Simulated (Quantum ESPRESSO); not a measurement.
# Carriers in CaS (Oldhamite), part 4 of 5

Aim: where do the bands of CaS (Oldhamite) have their extrema, how heavy are electrons and holes, and what Seebeck coefficient follows?

Quantum ESPRESSO 7.5; DFT PBE, scalar-relativistic, plane waves, GBRV ultrasoft pseudopotentials.

So far, gap on the ground-state mesh (eV): step 2 (a first look on a coarse mesh) 2.35; step 3 (ground state) 2.35.

The database entry behind the starting cell differs from later determinations by our own check (0.1 to 0.3 % short, probably kX units), so it need not match the best structure at ambient conditions.

## (6) Effective masses

The curvature is taken from levels at small steps around each extremum, in 13 directions and at two step lengths.

bands.in reads:

```
&CONTROL
  verbosity = 'high'
  calculation = 'bands'
  prefix      = 'x'
  outdir      = './tmp'
  pseudo_dir  = './pseudo'
/
&SYSTEM
  nbnd = 16
  ibrav       = 0
  nat         = 2
  ntyp        = 2
  ecutwfc     = 40.0
  ecutrho     = 240.0
  occupations = 'fixed'
/
&ELECTRONS
  diago_full_acc = .true.
  diago_thr_init = 1.0d-9
  conv_thr         = 1.0d-12
  mixing_beta      = 0.7
  electron_maxstep = 100
/
ATOMIC_SPECIES
 Ca     40.0780  Ca.upf
 S      32.0600  S.upf
CELL_PARAMETERS angstrom
     0.000000000    2.843000000    2.843000000
     2.843000000    0.000000000    2.843000000
     2.843000000    2.843000000    0.000000000
ATOMIC_POSITIONS crystal
 Ca     0.000000000   0.000000000   0.000000000
 S      0.500000000   0.500000000   0.500000000
K_POINTS crystal
 106
   0.000000000 -0.500000000 -0.500000000 1
   0.000000000 -0.481900900 -0.481900900 1
   0.018099100 -0.500000000 -0.481900900 1
   0.018099100 -0.481900900 -0.500000000 1
   0.012797996 -0.487202004 -0.474404007 1
  -0.012797996 -0.487202004 -0.500000000 1
   0.012797996 -0.474404007 -0.487202004 1
  -0.012797996 -0.500000000 -0.487202004 1
      [... 98 more points cut here ...]
```

On the command line:

```console
OMP_NUM_THREADS=1 mpirun -n 4 pw.x -nk 4 -in bands.in > bands.out
```

Output:

```text
[banner, memory and clock lines left out]
Program PWSCF v.7.5

     Atomic positions and unit cell read from directory:
     ./tmp/x.save/

     Message from routine setup:
     using ibrav=0 with symmetry is DISCOURAGED, use correct ibrav instead

     G-vector sticks info

     bravais-lattice index     =            0
     lattice parameter (alat)  =       7.5979  a.u.
     unit-cell volume          =     310.1396 (a.u.)^3
     number of atoms/cell      =            2
     number of atomic types    =            2
     number of electrons       =        16.00
     number of Kohn-Sham states=           16
     kinetic-energy cutoff     =      40.0000  Ry
     charge density cutoff     =     240.0000  Ry
     Exchange-correlation=  SLA  PW   PBX  PBC
                           (   1   4   3   4   0   0   0)

     celldm(1)=   7.597850  celldm(2)=   0.000000  celldm(3)=   0.000000
     celldm(4)=   0.000000  celldm(5)=   0.000000  celldm(6)=   0.000000

     crystal axes: (cart. coord. in units of alat)
               a(1) = (   0.000000   0.707107   0.707107 )
               a(2) = (   0.707107   0.000000   0.707107 )
               a(3) = (   0.707107   0.707107   0.000000 )

     reciprocal axes: (cart. coord. in units 2 pi/alat)
               b(1) = ( -0.707107  0.707107  0.707107 )
               b(2) = (  0.707107 -0.707107  0.707107 )
               b(3) = (  0.707107  0.707107 -0.707107 )

     PseudoPot. # 1 for Ca read from file:
     ./pseudo/Ca.upf
     Pseudo is Ultrasoft + core correction, Zval = 10.0
     Using radial grid of  845 points,  6 beta functions with:
                l(1) =   0
                l(2) =   0
                l(3) =   1
                l(4) =   1
                l(5) =   2
                l(6) =   2
     Q(r) pseudized with  8 coefficients,  rinner =    1.500   1.500   1.500
                                                       1.500   1.500

     PseudoPot. # 2 for S  read from file:
     ./pseudo/S.upf
     Pseudo is Ultrasoft + core correction, Zval =  6.0
     Using radial grid of  907 points,  6 beta functions with:
                l(1) =   0
                l(2) =   0
                l(3) =   1
                l(4) =   1
                l(5) =   2
                l(6) =   2
     Q(r) pseudized with  8 coefficients,  rinner =    1.300   1.300   1.300
                                                       1.300   1.300

     atomic species   valence    mass     pseudopotential
     Ca               10.00    40.07800     Ca( 1.00)
     S                 6.00    32.06000     S ( 1.00)

     48 Sym. Ops., with inversion, found

   Cartesian axes

     site n.     atom                  positions (alat units)
         1        Ca     tau(   1) = (   0.0000000   0.0000000   0.0000000  )
         2        S      tau(   2) = (   0.7071068   0.7071068   0.7071068  )

   Crystallographic axes

     site n.     atom                  positions (cryst. coord.)
         1        Ca     tau(   1) = (  0.0000000  0.0000000  0.0000000  )
         2        S      tau(   2) = (  0.5000000  0.5000000  0.5000000  )

     number of k points=   106
                       cart. coord. in units 2pi/alat
        k(    1) = (  -0.7071068   0.0000000   0.0000000), wk =   0.0188679
        k(    2) = (  -0.6815108   0.0000000  -0.0000000), wk =   0.0188679
        k(    3) = (  -0.7071068   0.0255960  -0.0000000), wk =   0.0188679
        k(    4) = (  -0.7071068   0.0000000   0.0255960), wk =   0.0188679
        k(    5) = (  -0.6890077   0.0180991  -0.0000000), wk =   0.0188679
        k(    6) = (  -0.6890077  -0.0180991   0.0000000), wk =   0.0188679
        [...]

                       cryst. coord.
        k(    1) = (   0.0000000  -0.5000000  -0.5000000), wk =   0.0188679
        k(    2) = (   0.0000000  -0.4819009  -0.4819009), wk =   0.0188679
        k(    3) = (   0.0180991  -0.5000000  -0.4819009), wk =   0.0188679
        k(    4) = (   0.0180991  -0.4819009  -0.5000000), wk =   0.0188679
        k(    5) = (   0.0127980  -0.4872020  -0.4744040), wk =   0.0188679
        k(    6) = (  -0.0127980  -0.4872020  -0.5000000), wk =   0.0188679
        [...]

     Dense  grid:    19579 G-vectors     FFT dimensions: (  40,  40,  40)

     Smooth grid:    10657 G-vectors     FFT dimensions: (  32,  32,  32)

     Dynamical RAM for                 wfc:       0.32 MB

     Dynamical RAM for     wfc (w. buffer):       0.32 MB

     Dynamical RAM for           str. fact:       0.60 MB

     Dynamical RAM for           local pot:       0.00 MB

     Dynamical RAM for          nlocal pot:       0.73 MB

     Dynamical RAM for                qrad:       2.49 MB

     Dynamical RAM for          rho,v,vnew:       2.36 MB

     Dynamical RAM for           G-vectors:       1.20 MB

     Dynamical RAM for          h,s,v(r/c):       0.05 MB

     Dynamical RAM for          <psi|beta>:       0.01 MB

     Dynamical RAM for                 psi:       0.65 MB

     Dynamical RAM for                hpsi:       0.65 MB

     Dynamical RAM for                spsi:       0.65 MB

     Dynamical RAM for      wfcinit/wfcrot:       0.65 MB

     Dynamical RAM for           addusdens:      14.19 MB

     Check: negative core charge=   -0.000001

     The potential is recalculated from file :
     ./tmp/x.save/charge-density

     Starting wfcs are   14 randomized atomic wfcs +    2 random wfcs

     Band Structure Calculation
     Davidson diagonalization with overlap

     Computing kpt #:     1  of    27 on this pool

     Computing kpt #:     2  of    27 on this pool

     Computing kpt #:     3  of    27 on this pool

     Computing kpt #:     4  of    27 on this pool

     Computing kpt #:     5  of    27 on this pool

     Computing kpt #:     6  of    27 on this pool

     Computing kpt #:     7  of    27 on this pool

     Computing kpt #:     8  of    27 on this pool

     Computing kpt #:     9  of    27 on this pool

     Computing kpt #:    10  of    27 on this pool

     Computing kpt #:    11  of    27 on this pool

     Computing kpt #:    12  of    27 on this pool

     Computing kpt #:    13  of    27 on this pool

     Computing kpt #:    14  of    27 on this pool

     Computing kpt #:    15  of    27 on this pool

     Computing kpt #:    16  of    27 on this pool

[...]
Computing kpt #:    20  of    27 on this pool

     Computing kpt #:    21  of    27 on this pool

     Computing kpt #:    22  of    27 on this pool

     Computing kpt #:    23  of    27 on this pool

     Computing kpt #:    24  of    27 on this pool

     Computing kpt #:    25  of    27 on this pool

     Computing kpt #:    26  of    27 on this pool

     Computing kpt #:    27  of    27 on this pool

     ethr =  1.00E-09,  avg # of iterations = 39.5

     End of band structure calculation

          k =-0.7071 0.0000 0.0000 (  1298 PWs)   bands (ev):

   -33.1101 -14.2248 -14.1499 -14.1499  -4.6289   3.7935   5.2688   5.2688
     8.4324  11.6848  12.1226  12.8730  12.8807  12.8807  16.4687  17.9172

          k =-0.6815 0.0000-0.0000 (  1318 PWs)   bands (ev):

   -33.1101 -14.2245 -14.1498 -14.1498  -4.6295   3.7917   5.2701   5.2701
     8.4367  11.6817  12.1269  12.8793  12.8793  12.8804  16.4656  17.9160

          k =-0.7071 0.0256-0.0000 (  1316 PWs)   bands (ev):

   -33.1101 -14.2245 -14.1502 -14.1501  -4.6275   3.7961   5.2577   5.2582
     8.4520  11.6959  12.1402  12.8706  12.8720  12.8808  16.4562  17.8974

          k =-0.7071 0.0000 0.0256 (  1316 PWs)   bands (ev):

   -33.1101 -14.2245 -14.1502 -14.1501  -4.6275   3.7961   5.2577   5.2582
     8.4520  11.6959  12.1402  12.8706  12.8720  12.8808  16.4562  17.8974

     [... levels at further points cut ...]
          k = 0.0111-0.0111-0.0111 (  1363 PWs)   bands (ev):

   -33.1252 -14.1011 -14.1007 -14.1007  -5.2550   6.0650   6.0737   6.0737
    10.2448  10.2478  10.2478  10.2742  10.8439  10.8439  16.9473  19.1205

     XML data file, pseudopotentials, collected wavefunctions
```

Run time: 5.3 s. Hardware: 4 MPI ranks of Arm Neoverse V2, shared host; peak memory 0.09 GiB.

Numbers from this step:

| Quantity | Value |
| --- | --- |
| gap | 2.355 eV |
| least direct gap at the extrema | 3.164 eV |

Principal masses from central differences at 0.008 and 0.03 1/Å; none where several bands meet, where no mass tensor could be fitted or where the gap at the point is too small for a parabola; 0.04 and 0.08 1/Å away from Γ, extrapolated to zero step, since the plane-wave count jumps with k. Band extrema:

```
      band  point  k1    k2    k3  valleys in the zone  degeneracy  E - E_VBM (eV)  direct gap there (eV)  m1 (m_e)  m2 (m_e)  m3 (m_e)  DOS mass of one valley (m_e)  conductivity mass (m_e)  non-parabolicity (1/eV)
conduction      X   0  -0.5  -0.5                    3           1           2.355                  3.164     0.311     0.311      1.42                         0.516                     0.42                        -
   valence      Γ   0     0     0                    1           3               0                  4.166         -         -         -                             -                        -                        -
```

Cartesian directions of the cell. Directional masses, by row:

```
      band  point  branch from the edge  offset from the edge (eV)  m along 100 (m_e)  m along 010 (m_e)  m along 001 (m_e)  m along 110 (m_e)  m along 101 (m_e)  m along 011 (m_e)  m along 111 (m_e)
conduction      X                     1                          0               1.42              0.311              0.311               0.51               0.51              0.311               0.42
   valence      Γ                     1                          0               1.21               1.21               1.21               1.21               1.21               1.21              0.853
   valence      Γ                     2                          0               1.21               1.21               1.21              0.744              0.744              0.744              0.853
   valence      Γ                     3                          0              0.227              0.227              0.227              0.258              0.258              0.258              0.269
```

Band alignment, in eV, zero at the valence-band maximum:

```
              energy (eV)
conduction X         2.35
   valence Γ         0.00
   valence Γ         0.00
   valence Γ         0.00
```

The refined gap is 2.355 eV, within a few meV of the value on the ground-state mesh. The valence top is threefold here, which spin–orbit coupling would split.

(Continued in part 5 of 5.)

[Launcher and loader lines and one remark on files are left out of these logs.]

[Logs are printed without paths, hosts, clocks, repeated set-up lines and the standing remarks that a program may print on its own settings, such as how far it seeks lower states.]

[Hosts, paths, dates, database ids (printed as entryN), source tags and the programs' standing remarks are cut or masked in the printed files.]
